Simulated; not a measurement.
# Cs_Sr (+1) in a 54-atom cell of SrO (Fm-3m)

Aim: the structure, spin and electronic states of Cs_Sr in SrO (Fm-3m) with charge +1. The model is a cell of 54 host atoms with 1 Sr taken out and 1 Cs put in.

Method: plane-wave PAW DFT, r2SCAN; relaxation and single points of a defect supercell at fixed charge in a uniform background.

### 1. Starting point

The cell holds 54 atoms: 26 Sr, 27 O and 1 Cs. Its edges and angles: a = 10.947 Å, b = 10.947 Å, c = 10.947 Å, α = 60.0°, β = 60.0°, γ = 60.0°. It derives from SrO (space group Fm-3m). Nearest the centre at fractional (0.500, 0.500, 0.500): Cs27 at 0.00 Å, O30 at 2.58 Å, O36 at 2.58 Å, O52 at 2.58 Å, O48 at 2.58 Å, O46 at 2.58 Å, O34 at 2.58 Å, Sr11 at 3.65 Å. The cell carries charge +1.

The host's dielectric constants go in as inputs: 3.86 for the electrons alone, 21.43 with the ions, computed on the host (DFPT, PBEsol, on the r2SCAN cell), and a cell off the functional's own equilibrium shifts the ionic part.

The cell's shortest repeat is 10.9 Å.

The run is spin-polarised, with the moment locked to 2 μB.

### 2. Geometry, r2SCAN

Random displacements of about 0.05 Å break the site symmetry at the start, so that the relaxation can reach a distorted minimum if there is one. Forces are taken at one point at (¼, ¼, ¼). The cell holds 1 electron fewer than the neutral one, with a uniform background that keeps it neutral on the whole. The moment is locked at 2 μB to get this spin state; other moments, where tried, are runs of their own.

qp1_M2.relax/input.yaml reads:

```yaml
crystal:
  lattice:
    - [0.0, 7.74040792, 7.74040792]
    - [7.74040792, 0.0, 7.74040792]
    - [7.74040792, 7.74040792, 0.0]
  atoms:
    - { symbol: Sr, position: [0.16666667, 0.16666667, 0.16666667] }
    - { symbol: O, position: [0.0, 0.0, 0.0] }
    - { symbol: Sr, position: [0.16666667, 0.16666667, 0.5] }
    - { symbol: O, position: [0.0, 0.0, 0.33333333] }
    - { symbol: Sr, position: [0.16666667, 0.16666667, 0.83333333] }
    - { symbol: O, position: [0.0, 0.0, 0.66666667] }
    - { symbol: Sr, position: [0.16666667, 0.5, 0.16666667] }
    - { symbol: O, position: [0.0, 0.33333333, 0.0] }
    - { symbol: Sr, position: [0.16666667, 0.5, 0.5] }
    - { symbol: O, position: [0.0, 0.33333333, 0.33333333] }
    - { symbol: Sr, position: [0.16666667, 0.5, 0.83333333] }
    - { symbol: O, position: [0.0, 0.33333333, 0.66666667] }
    - { symbol: Sr, position: [0.16666667, 0.83333333, 0.16666667] }
    - { symbol: O, position: [0.0, 0.66666667, 0.0] }
    - { symbol: Sr, position: [0.16666667, 0.83333333, 0.5] }
    - { symbol: O, position: [0.0, 0.66666667, 0.33333333] }
    - { symbol: Sr, position: [0.16666667, 0.83333333, 0.83333333] }
    - { symbol: O, position: [0.0, 0.66666667, 0.66666667] }
    - { symbol: Sr, position: [0.5, 0.16666667, 0.16666667] }
    - { symbol: O, position: [0.33333333, 0.0, 0.0] }
    - { symbol: Sr, position: [0.5, 0.16666667, 0.5] }
    - { symbol: O, position: [0.33333333, 0.0, 0.33333333] }
    - { symbol: Sr, position: [0.5, 0.16666667, 0.83333333] }
    - { symbol: O, position: [0.33333333, 0.0, 0.66666667] }
    - { symbol: Sr, position: [0.5, 0.5, 0.16666667] }
    - { symbol: O, position: [0.33333333, 0.33333333, 0.0] }
    - { symbol: Cs, position: [0.5, 0.5, 0.5] }
    - { symbol: O, position: [0.33333333, 0.33333333, 0.33333333] }
    - { symbol: Sr, position: [0.5, 0.5, 0.83333333] }
    - { symbol: O, position: [0.33333333, 0.33333333, 0.66666667] }
    - { symbol: Sr, position: [0.5, 0.83333333, 0.16666667] }
    - { symbol: O, position: [0.33333333, 0.66666667, 0.0] }
    - { symbol: Sr, position: [0.5, 0.83333333, 0.5] }
    - { symbol: O, position: [0.33333333, 0.66666667, 0.33333333] }
    - { symbol: Sr, position: [0.5, 0.83333333, 0.83333333] }
    - { symbol: O, position: [0.33333333, 0.66666667, 0.66666667] }
    - { symbol: Sr, position: [0.83333333, 0.16666667, 0.16666667] }
    - { symbol: O, position: [0.66666667, 0.0, 0.0] }
    - { symbol: Sr, position: [0.83333333, 0.16666667, 0.5] }
    - { symbol: O, position: [0.66666667, 0.0, 0.33333333] }
    - { symbol: Sr, position: [0.83333333, 0.16666667, 0.83333333] }
    - { symbol: O, position: [0.66666667, 0.0, 0.66666667] }
    - { symbol: Sr, position: [0.83333333, 0.5, 0.16666667] }
    - { symbol: O, position: [0.66666667, 0.33333333, 0.0] }
    - { symbol: Sr, position: [0.83333333, 0.5, 0.5] }
    - { symbol: O, position: [0.66666667, 0.33333333, 0.33333333] }
    - { symbol: Sr, position: [0.83333333, 0.5, 0.83333333] }
    - { symbol: O, position: [0.66666667, 0.33333333, 0.66666667] }
    - { symbol: Sr, position: [0.83333333, 0.83333333, 0.16666667] }
    - { symbol: O, position: [0.66666667, 0.66666667, 0.0] }
    - { symbol: Sr, position: [0.83333333, 0.83333333, 0.5] }
    - { symbol: O, position: [0.66666667, 0.66666667, 0.33333333] }
    - { symbol: Sr, position: [0.83333333, 0.83333333, 0.83333333] }
    - { symbol: O, position: [0.66666667, 0.66666667, 0.66666667] }
  host:
    repeats: [3, 3, 3]
    atoms:
      - { symbol: Sr, position: [0.5, 0.5, 0.5] }
      - { symbol: O, position: [0.0, 0.0, 0.0] }
total_charge: 1
basis:
  ecutwfc: 500
  xc_grid: 2
hamiltonian:
  xc: r2scan
  pseudopotentials: { kind: paw, paw: { folder: soft_1 } }
kpoints:
  mp_grid: { grid: [1, 1, 1], shift: [0.25, 0.25, 0.25] }
magnetization:
  spin_polarized: true
  initial_magnetization: 2
  spin_locking: { lock_magnetization: hard }
scf:
  occupations: { method: fixed }
  max_iter: 60
output:
  forces: true
  charged_corrections:
    epsilon: 3.86
    static_epsilon: 21.43
    defect_position: [0.5, 0.5, 0.5]
relax:
  f_tol: 0.02
  max_steps: 80
  random_displacement: { amplitude: 0.05, seed: 7614 }
checkpoint:
  write: "../qp1_M2.relax.run"
  compress: false
  write_wavefunctions: true
  write_every: 100000
```

Command:

```bash
$ dft run input.yaml --threads 4 --pin off --max-ram 15073MiB --backend cpu --events-out ev --progress --plain --runs-dir out
```

Numbers of over 12 decimals in the logs are rounded to 6 here.

Output:

```text
[... repeated set-up lines and file paths are left out, and long positions are rounded to six places ...]
Warning: This run holds its total moment fixed (magnetization.spin_locking.lock_magnetization: hard) and mixes its density by anderson or broyden (scf.mixing.algorithm, typed or taken by auto). [...]
Engine: dft, aarch64-unknown-linux-gnu
Pseudopotentials: kind: paw
Pseudopotential: Sr, paw, valence charge 10, recommended cutoff 500 eV (meta_gga), soft_1/Sr.paw
Pseudopotential: O, paw, valence charge 6, recommended cutoff 500 eV (meta_gga), soft_1/O.paw
Pseudopotential: Cs, paw, valence charge 9, recommended cutoff 500 eV (meta_gga), soft_1/Cs.paw
Functional definition: r2SCAN
  parameter k0 = 0.174
  parameter k1 = 0.065
  parameter a1 = 4.9479
  exchange = r2scan_x(k0 = k0, k1 = k1, a1 = a1)
  correlation = r2scan_c
Crystal: 54 atoms, lattice volume = 927.516 Å³
Basis set: ecut = 500 eV, 23505 PW (Γ), exchange–correlation on 160×160×160 points (8 copies of the dense FFT grid, shifted against one another)
Bands: 270, of which v1, the nominal top of the filled ones, is band 215 counted from 1 (214 counted from 0)
Symmetry: 1 space group operations
k-points: 1
Non-local potential: Sr, projectors of the file, l = 0: 3, l = 1: 2, l = 2: 2
Non-local potential: O, projectors of the file, l = 0: 2, l = 1: 2, l = 2: 1
Non-local potential: Cs, projectors of the file, l = 0: 3, l = 1: 2, l = 2: 2, l = 3: 2
PAW form: soft (Blöchl's): semilocal exchange-correlation on the pseudo side does not see the compensation charge
PAW frozen core: Sr, regenerated for the run's functional (the file was generated under x = pbe(κ = 0.804, μ = 0.219515), c = pbe(β = 0.066725))
PAW frozen core: O, regenerated for the run's functional (the file was generated under x = pbe(κ = 0.804, μ = 0.219515), c = pbe(β = 0.066725))
PAW frozen core: Cs, regenerated for the run's functional (the file was generated under x = pbe(κ = 0.804, μ = 0.219515), c = pbe(β = 0.066725))
PAW one-centre angular grid: Sr, 302 points (default); XC on 160 Gauss nodes
PAW one-centre angular grid: O, 302 points (default); XC on 160 Gauss nodes
PAW one-centre angular grid: Cs, 302 points (default); XC on 160 Gauss nodes
Initial density: superposition of atomic densities (chi_scale 0.1, normalization cell, long waves kept (reshape's long-wave potential 0.02 eV rms))
Starting moments: Σ|m| = 2 μB on 54 of 54 sites
Initial wavefunctions: pseudopotential atomic-orbital guess
Functional: x = r2scan, c = r2scan; τ floored in thin density (d = 2e-4 eV/Å³)
SCF iter   1: F=—  HF=-113562.768713 eV  |F-HF|=—  |Δ(HF+E_count)|=         —  Δρ=3.95e-2 (↑3.45e-2 ↓3.95e-2)  dr2=3.98e1  dr2_τ=4.94e-1  dr2_m=6.00e-1  M=2.000 μB ∫|m|=2.184 μB  β_m=1.20  ethr=3.10e-3  ⟨swp⟩=18.0  Hψ=4130  notcnv=0  defer=104
preconditioner: auto → Resta (q_TF=auto, 2.400 Å⁻¹)  ε∞=3.2  [insulator: Δε(μ)=0.023 eV  Ē_g=16.053 eV  n_scr=180 (ndim 8)  ℏωp=23.7 eV  f_vac=0.000  ε∞_Penn≈3.2]
spin=Collinear: Resta preconditioning applied to the charge; magnetization (m = ρ↑ − ρ↓) channel mixes plain (no charge-response kernel on spin).
SCF iter   2: F=—  HF=-113560.814506 eV  |F-HF|=—  |Δ(HF+E_count)|=    1.95e0  Δρ=2.13e-2 (↑1.63e-2 ↓2.13e-2)  dr2=1.20e1  dr2_τ=2.13e-1  dr2_m=4.86e-1  M=2.000 μB ∫|m|=2.372 μB  β_m=1.20  ethr=3.10e-3  ⟨swp⟩=3.5  Hψ=858  notcnv=0  defer=105  κ⁻¹=1.0e0(r=1)
SCF iter   3: F=—  HF=-113561.102149 eV  |F-HF|=—  |Δ(HF+E_count)|=   2.88e-1  Δρ=1.16e-2 (↑1.16e-2 ↓1.16e-2)  dr2=5.69e0  dr2_τ=4.62e-2  dr2_m=1.15e-2  M=2.000 μB ∫|m|=2.358 μB  β_m=1.20  ethr=2.80e-3  ⟨swp⟩=2.0  Hψ=702  notcnv=0  defer=105  κ⁻¹=1.1e-1(r=2)
SCF iter   4: F=—  HF=-113562.373201 eV  |F-HF|=—  |Δ(HF+E_count)|=    1.27e0  Δρ=1.88e-2 (↑6.65e-3 ↓1.88e-2)  dr2=5.72e0  dr2_τ=9.14e-2  dr2_m=6.37e-1  M=2.000 μB ∫|m|=2.519 μB  β_m=1.20  ethr=1.32e-3  ⟨swp⟩=3.5  Hψ=603  notcnv=0  defer=105  κ⁻¹=2.3e-2(r=3)
SCF iter   5: F=—  HF=-113562.297125 eV  |F-HF|=—  |Δ(HF+E_count)|=   7.61e-2  Δρ=1.34e-2 (↑6.11e-3 ↓1.34e-2)  dr2=3.70e0  dr2_τ=4.00e-2  dr2_m=2.63e-1  M=2.000 μB ∫|m|=2.435 μB  β_m=1.20  ethr=1.32e-3  ⟨swp⟩=2.0  Hψ=511  notcnv=0  defer=105  κ⁻¹=3.9e-3(r=4)
SCF iter   6: F=—  HF=-113562.735111 eV  |F-HF|=—  |Δ(HF+E_count)|=   4.38e-1  Δρ=1.93e-2 (↑3.46e-3 ↓1.93e-2)  dr2=4.87e0  dr2_τ=8.81e-2  dr2_m=7.59e-1  M=2.000 μB ∫|m|=2.482 μB  β_m=1.20  ethr=8.61e-4  ⟨swp⟩=5.0  Hψ=812  notcnv=0  defer=105  κ⁻¹=2.2e-3(r=5)
SCF iter   7: F=—  HF=-113562.708174 eV  |F-HF|=—  |Δ(HF+E_count)|=   2.69e-2  Δρ=1.72e-2 (↑3.36e-3 ↓1.72e-2)  dr2=4.13e0  dr2_τ=6.50e-2  dr2_m=5.74e-1  M=2.000 μB ∫|m|=2.451 μB  β_m=1.20  ethr=8.61e-4  ⟨swp⟩=1.5  Hψ=577  notcnv=0  defer=105  κ⁻¹=6.6e-4(r=6)
SCF iter   8: F=—  HF=-113562.697473 eV  |F-HF|=—  |Δ(HF+E_count)|=   1.07e-2  Δρ=1.76e-2 (↑2.53e-3 ↓1.76e-2)  dr2=3.67e0  dr2_τ=7.53e-2  dr2_m=6.62e-1  M=2.000 μB ∫|m|=2.440 μB  β_m=1.20  ethr=8.61e-4  ⟨swp⟩=3.5  Hψ=721  notcnv=0  defer=105  κ⁻¹=3.7e-4(r=7)
SCF iter   9: F=—  HF=-113562.580314 eV  |F-HF|=—  |Δ(HF+E_count)|=   1.17e-1  Δρ=1.17e-2 (↑1.54e-3 ↓1.17e-2)  dr2=1.80e0  dr2_τ=3.05e-2  dr2_m=2.83e-1  M=2.000 μB ∫|m|=2.388 μB  β_m=1.20  ethr=8.53e-4  ⟨swp⟩=2.0  Hψ=680  notcnv=0  defer=105  κ⁻¹=3.3e-4(r=8)
SCF iter  10: F=—  HF=-113562.579906 eV  |F-HF|=—  |Δ(HF+E_count)|=   4.08e-4  Δρ=1.38e-2 (↑1.26e-3 ↓1.38e-2)  dr2=2.44e0  dr2_τ=3.90e-2  dr2_m=4.02e-1  M=2.000 μB ∫|m|=2.425 μB  β_m=1.20  ethr=4.20e-4  ⟨swp⟩=4.0  Hψ=673  notcnv=0  defer=106  κ⁻¹=4.3e-4(r=8)
SCF iter  11: F=—  HF=-113562.587781 eV  |F-HF|=—  |Δ(HF+E_count)|=   7.88e-3  Δρ=1.20e-2 (↑1.03e-3 ↓1.20e-2)  dr2=1.78e0  dr2_τ=3.00e-2  dr2_m=3.14e-1  M=2.000 μB ∫|m|=2.396 μB  β_m=1.20  ethr=4.20e-4  ⟨swp⟩=1.5  Hψ=442  notcnv=0  defer=105  κ⁻¹=3.3e-4(r=8)
SCF iter  12: F=—  HF=-113562.559866 eV  |F-HF|=—  |Δ(HF+E_count)|=   2.79e-2  Δρ=9.45e-3 (↑7.25e-4 ↓9.45e-3)  dr2=1.17e0  dr2_τ=1.93e-2  dr2_m=1.86e-1  M=2.000 μB ∫|m|=2.365 μB  β_m=1.20  ethr=4.13e-4  ⟨swp⟩=1.5  Hψ=509  notcnv=0  defer=105  κ⁻¹=3.7e-4(r=8)
SCF iter  13: F=—  HF=-113562.567811 eV  |F-HF|=—  |Δ(HF+E_count)|=   7.94e-3  Δρ=7.20e-3 (↑6.33e-4 ↓7.20e-3)  dr2=6.42e-1  dr2_τ=1.07e-2  dr2_m=1.10e-1  M=2.000 μB ∫|m|=2.318 μB  β_m=1.20  ethr=2.71e-4  ⟨swp⟩=1.5  Hψ=441  notcnv=0  defer=105  κ⁻¹=3.5e-4(r=8)
SCF iter  14: F=—  HF=-113562.569120 eV  |F-HF|=—  |Δ(HF+E_count)|=   1.31e-3  Δρ=6.27e-3 (↑5.13e-4 ↓6.27e-3)  dr2=5.04e-1  dr2_τ=8.03e-3  dr2_m=7.98e-2  M=2.000 μB ∫|m|=2.317 μB  β_m=1.20  ethr=1.49e-4  ⟨swp⟩=1.0  Hψ=440  notcnv=0  defer=106  κ⁻¹=9.5e-5(r=8)
[...]
SCF iter  17: F=—  HF=-113563.784892 eV  |F-HF|=—  |Δ(HF+E_count)|=   3.01e-9  Δρ=2.60e-6 (↑2.96e-7 ↓2.60e-6)  dr2=8.55e-8  dr2_τ=1.47e-9  dr2_m=1.48e-8  M=2.000 μB ∫|m|=2.356 μB  β_m=1.20  ethr=2.33e-11  ⟨swp⟩=2.0  Hψ=1366  notcnv=0  κ⁻¹=1.8e-6(r=8)
SCF iter  18: F=—  HF=-113563.784892 eV  |F-HF|=—  |Δ(HF+E_count)|=   2.71e-9  Δρ=4.26e-6 (↑1.89e-7 ↓4.26e-6)  dr2=2.48e-7  dr2_τ=3.88e-9  dr2_m=3.71e-8  M=2.000 μB ∫|m|=2.356 μB  β_m=1.20  ethr=1.99e-11  ⟨swp⟩=2.0  Hψ=926  notcnv=0  κ⁻¹=2.7e-6(r=8)
SCF iter  19: F=—  HF=-113563.784892 eV  |F-HF|=—  |Δ(HF+E_count)|=   1.96e-9  Δρ=2.27e-6 (↑1.57e-7 ↓2.27e-6)  dr2=7.16e-8  dr2_τ=1.11e-9  dr2_m=1.04e-8  M=2.000 μB ∫|m|=2.356 μB  β_m=1.20  ethr=1.99e-11  ⟨swp⟩=1.0  Hψ=990  notcnv=0  κ⁻¹=1.2e-6(r=8)
SCF iter  20: F=-113563.784892 eV  HF=-113563.784892 eV  |F-HF|=1.25e-8  |Δ(HF+E_count)|=  4.22e-10  Δρ=1.07e-6 (↑8.41e-8 ↓1.07e-6)  dr2=1.66e-8  dr2_τ=2.48e-10  dr2_m=2.22e-9  M=2.000 μB ∫|m|=2.356 μB  ethr=1.67e-11  ⟨swp⟩=2.0  Hψ=909  notcnv=0
SCF 7 converged in 20 iterations: F = -113563.784892 eV  dr2 = 1.66e-8
relax step   7: F+E_penalty+E_count = -113563.78489223 eV  Δ(F+E_penalty+E_count) = -6.210e-4 eV  max|allowed force component| = 8.495e-3 eV/Å  Δτ_max = 0.0062 Å  (20 SCF iters, accepted)
NSCF: frozen V_eff on 1 k-points
the search or the solves at the SCF's close seem to have found levels that the self-consistency loop had missed (the run counts 1). By its estimate they hold under 1e-12 electrons; where the run keeps them, the occupations were computed again with them
iter 1 solved again at ethr=4.03e-12 eV; its pass at ethr=3.10e-3 eV (dr2=1.73e-8 eV) is discarded
SCF iter   1: F=—  HF=-113563.784892 eV  |F-HF|=—  |Δ(HF+E_count)|=         —  Δρ=1.07e-6 (↑8.28e-8 ↓1.07e-6)  dr2=1.66e-8  dr2_τ=2.48e-10  dr2_m=2.22e-9  M=2.000 μB ∫|m|=2.356 μB  β_m=1.20  ethr=4.03e-12  ⟨swp⟩=2.0  Hψ=1686  notcnv=0
SCF iter   2: F=—  HF=-113563.784892 eV  |F-HF|=—  |Δ(HF+E_count)|=   1.16e-9  Δρ=1.93e-6 (↑3.06e-7 ↓1.93e-6)  dr2=3.61e-8  dr2_τ=1.12e-9  dr2_m=9.75e-9  M=2.000 μB ∫|m|=2.356 μB  β_m=1.20  ethr=3.85e-12  ⟨swp⟩=3.0  Hψ=1065  notcnv=0  κ⁻¹=1.0e0(r=1)
SCF iter   3: F=—  HF=-113563.784892 eV  |F-HF|=—  |Δ(HF+E_count)|=   1.63e-9  Δρ=2.30e-6 (↑8.61e-8 ↓2.30e-6)  dr2=6.91e-8  dr2_τ=1.15e-9  dr2_m=1.13e-8  M=2.000 μB ∫|m|=2.356 μB  β_m=1.20  ethr=3.85e-12  ⟨swp⟩=2.5  Hψ=972  notcnv=0  κ⁻¹=3.3e-2(r=2)
SCF iter   4: F=-113563.784892 eV  HF=-113563.784892 eV  |F-HF|=0.00e0  |Δ(HF+E_count)|=  6.55e-10  Δρ=5.94e-8 (↑4.16e-8 ↓5.94e-8)  dr2=7.15e-11  dr2_τ=9.15e-13  dr2_m=3.65e-12  M=2.000 μB ∫|m|=2.356 μB  ethr=3.85e-12  ⟨swp⟩=2.5  Hψ=959  notcnv=0
SCF 8 converged in 4 iterations: F = -113563.784892 eV  dr2 = 7.15e-11
NSCF: frozen V_eff on 1 k-points
the band table was solved once a step of the walk had ended and its energy, with any forces and stress, was formed, with the checks that follow a solve (1924 applications of the Hamiltonian). They found nothing against the state; [...]
SCF converged after 4 iterations
Stability not checked: this state was not tested for a lower state beside it, because the mixer in use, unlike msr1, does not test its closes by its own steps (another_mixer; see scf.mixing.algorithm and scf.lower_state_search)
Magnetization: 2.0000 μB (216.0000 up, 214.0000 down)
Absolute magnetization: 2.3527 μB (∫|ρ↑−ρ↓|, with the PAW one-centre terms)
Spin contamination: 0.0153 ħ² per cell (⟨S²⟩ above its minimum at these occupations)
Per-site moments (μB) at R_I (Å): [(-6.674211291606026e-5, 1.064281), (0.156457, 1.053996), (-5.6349615549790906e-5, 1.063796), [... 51 left out ...]
Free energy (F): -113563.784892 eV
Harris-Foulkes:  -113563.784892 eV  (|F-HF|=0.00e0)
Internal energy: -113563.784892 eV  (E = F + TS)
E sigma→0 (E₀):  -113563.784892 eV
Fermi energy:    7.730283 (↑ 7.521406, ↓ 7.730283) eV
--- Per-component energies (eV) ---
  E_band       = -1836.217310
  E_kinetic    = 10850.988537
  E_local      = -23565.578603  (includes V_loc(G=0)·N_el)
  E_nonlocal   = 7464.227614
  E_hartree    = 6370.442202
  E_xc         = -6422.578989
  E_vxc        = -7414.017385  (∫ρ·V_xc dr)
  E_paw        = -80033.109600  (= ΣΔE_a)
  E_vpaw       = -2336.868878  (= ΣTr[D̂ρ^β])
  E_aug_tail   = 0.007311  (compensation charges beyond the density's cutoff)
  E_vtau       = 424.139695  (kinetic-family band-sum trace: ∫τ·v_τ [+ j·A + Jᵃ·Aᵃ] dr)
  E_ewald      = -28223.573893
  E_core_change = -4.609471  (= ΣΔE_core)
  E_smearing   = -0.000000  (= −TS)
  E_closure    = -0.000000  (closes the sum)
  E_deformation_potential = 18.672093  (in the stress; not in F)
  Σ components = -113563.784892   (vs F -113563.784892, Δ=0.00e0)
--- Forces (eV/Å), atoms counted from 1 ---
  atom   1  Sr    -0.00085246    -0.00028002     0.00022773
  atom   2  O      0.00149877    -0.00106290     0.00161533
  [... 6 atoms left out ...]
  atom   9  Sr     0.00059483    -0.00119046     0.00060171
  [... 1 atom left out ...]
  atom  11  Sr     0.00257221    -0.00017932     0.00265794
  [... 3 atoms left out ...]
  atom  15  Sr     0.00063698     0.00351248     0.00075310
  [... 11 atoms left out ...]
  atom  27  Cs    -0.00145520    -0.00108314    -0.00011232
  [... 2 atoms left out ...]
  atom  30  O      0.00044944     0.00850566    -0.00019391
  [... 3 atoms left out ...]
  atom  34  O      0.00271320     0.00028012     0.00754687
  [... 1 atom left out ...]
  atom  36  O      0.00280619    -0.00232804     0.00085484
  [... 9 atoms left out ...]
  atom  46  O     -0.00076576     0.00301424    -0.00090837
  [... 1 atom left out ...]
  atom  48  O     -0.00302706     0.00086642    -0.00798891
  [... 3 atoms left out ...]
  atom  52  O      0.00114749    -0.00711816     0.00296601
  [... 2 atoms left out ...]
  max |Σ_I F_I| component: 7.28e-4 eV/Å
--- Charged-cell corrections in eV (Makov–Payne, q = +1.000 e, ε = 21.430) ---
  F (periodic)     = -113563.784892  (uncorrected; the corrections below are reported, never added to it)
  E_corr1          = +0.099502  (monopole, q²α_M/2εL)
  F Makov-Payne    = -113563.685390  (F + E_corr1; no measured alignment; for a localised charge, not one spread in a band: unchecked)
  no potential alignment in this run, which stands beside a crystal: run the host's input off dft write-host-input, and read the two finished runs by dft place-levels (neither reads a slab, a wire or a sheet, whose cell leaves a vacuum)
--- Band table (eV) ---
  k-point 0 ↑: bands = ["-25.7474", "-25.7020", "-25.6911", "-25.6890", [... 262 left out ...] "15.6627", "15.6968", "15.6971", "15.7486"]
  k-point 0 ↓: bands = ["-25.7488", "-25.7041", "-25.6938", "-25.6916", [... 262 left out ...] "15.6798", "15.7195", "15.7198", "15.7688"]
--- Relaxed structure (7 steps of the walk, 6 accepted, 0 SCFs on fresh bases) ---
  F+E_penalty+E_count = -113563.78489223 eV   max|allowed force component| = 8.495e-3 eV/Å
  atoms:
    - { symbol: Sr, position: [0.167346, 0.166557, 0.166352] }
    - { symbol: O, position: [0.000843, -5.738561743922406e-6, -0.000136] }
    [... 6 atoms left out ...]
    - { symbol: Sr, position: [0.164342, 0.500206, 0.500004] }
    [... 1 atom left out ...]
    - { symbol: Sr, position: [0.163937, 0.499974, 0.836724] }
    [... 3 atoms left out ...]
    - { symbol: Sr, position: [0.163898, 0.836950, 0.499780] }
    [... 11 atoms left out ...]
    - { symbol: Cs, position: [0.500870, 0.500100, 0.499876] }
    [... 2 atoms left out ...]
    - { symbol: O, position: [0.322692, 0.322136, 0.678967] }
    [... 3 atoms left out ...]
    - { symbol: O, position: [0.322730, 0.679167, 0.321854] }
    [... 1 atom left out ...]
    - { symbol: O, position: [0.321710, 0.677944, 0.677838] }
    [... 9 atoms left out ...]
    - { symbol: O, position: [0.679983, 0.322186, 0.321839] }
    [... 1 atom left out ...]
    - { symbol: O, position: [0.679007, 0.320928, 0.677839] }
    [... 3 atoms left out ...]
    - { symbol: O, position: [0.679022, 0.677952, 0.320671] }
    [... 2 atoms left out ...]
```

Elapsed: 7.6 min, on 4 threads of Arm Neoverse V2, shared host; peak memory 3.9 GiB.

Step by step:

| step | energy less that of the first step (eV) | largest force component (eV/Å) |
| --- | --- | --- |
| 1 | 0.0000 | 1.4794 |
| 2 | -1.0077 | 0.5601 |
| 3 | -1.2095 | 0.1005 |
| 4 | -1.2158 | 0.0650 |
| 5 | -1.2185 | 0.0357 |
| 6 | -1.2181 | 0.0437 |
| 7 | -1.2191 | 0.0085 |

Relaxation step 6 was tried and not accepted.

The atoms that moved most (Å, from the sites as typed, ahead of the random displacement, the mean shift of all atoms taken out):

| atom | dx | dy | dz | length |
| --- | --- | --- | --- | --- |
| O48 | -0.009 | 0.177 | -0.008 | 0.177 |
| O34 | 0.009 | -0.176 | 0.008 | 0.177 |
| O30 | 0.009 | 0.008 | -0.176 | 0.176 |
| O52 | -0.010 | -0.008 | 0.176 | 0.176 |
| O36 | 0.175 | -0.009 | -0.010 | 0.175 |
| O46 | -0.174 | 0.009 | 0.010 | 0.175 |
| Sr15 | 0.027 | -0.028 | 0.000 | 0.039 |
| Sr43 | -0.027 | 0.000 | 0.028 | 0.039 |

The largest force component ends at 0.0085 eV/Å, within the tolerance of 0.02 eV/Å. The energy fell by 1.22 eV, counted from the randomly displaced start.

Neighbours of Cs27 at the end:

| atom | distance (Å) |
| --- | --- |
| O36 | 2.754 |
| O46 | 2.755 |
| O52 | 2.756 |
| O48 | 2.756 |
| O30 | 2.757 |
| O34 | 2.757 |
| Sr33 | 3.682 |
| Sr45 | 3.682 |
| Sr29 | 3.682 |
| Sr21 | 3.683 |
| Sr9 | 3.683 |
| Sr25 | 3.683 |
| Sr23 | 3.687 |
| Sr31 | 3.687 |
| Sr11 | 3.688 |
| Sr39 | 3.688 |

(Continued in part 2 of 2.)

[Logs are printed without paths, hosts, clocks, repeated set-up lines and the standing remarks that a program may print on its own settings, such as how far it seeks lower states.]

[Hosts, paths, dates, database ids (printed as entryN), source tags and the programs' standing remarks are cut or masked in the printed files.]

[A defect's name tells the site on which it was built; relaxed atoms can leave that site.]

[For some hosts the program warned that the k-mesh of the response run may be too coarse for force constants and the static dielectric constant; such warnings are not shown here.]
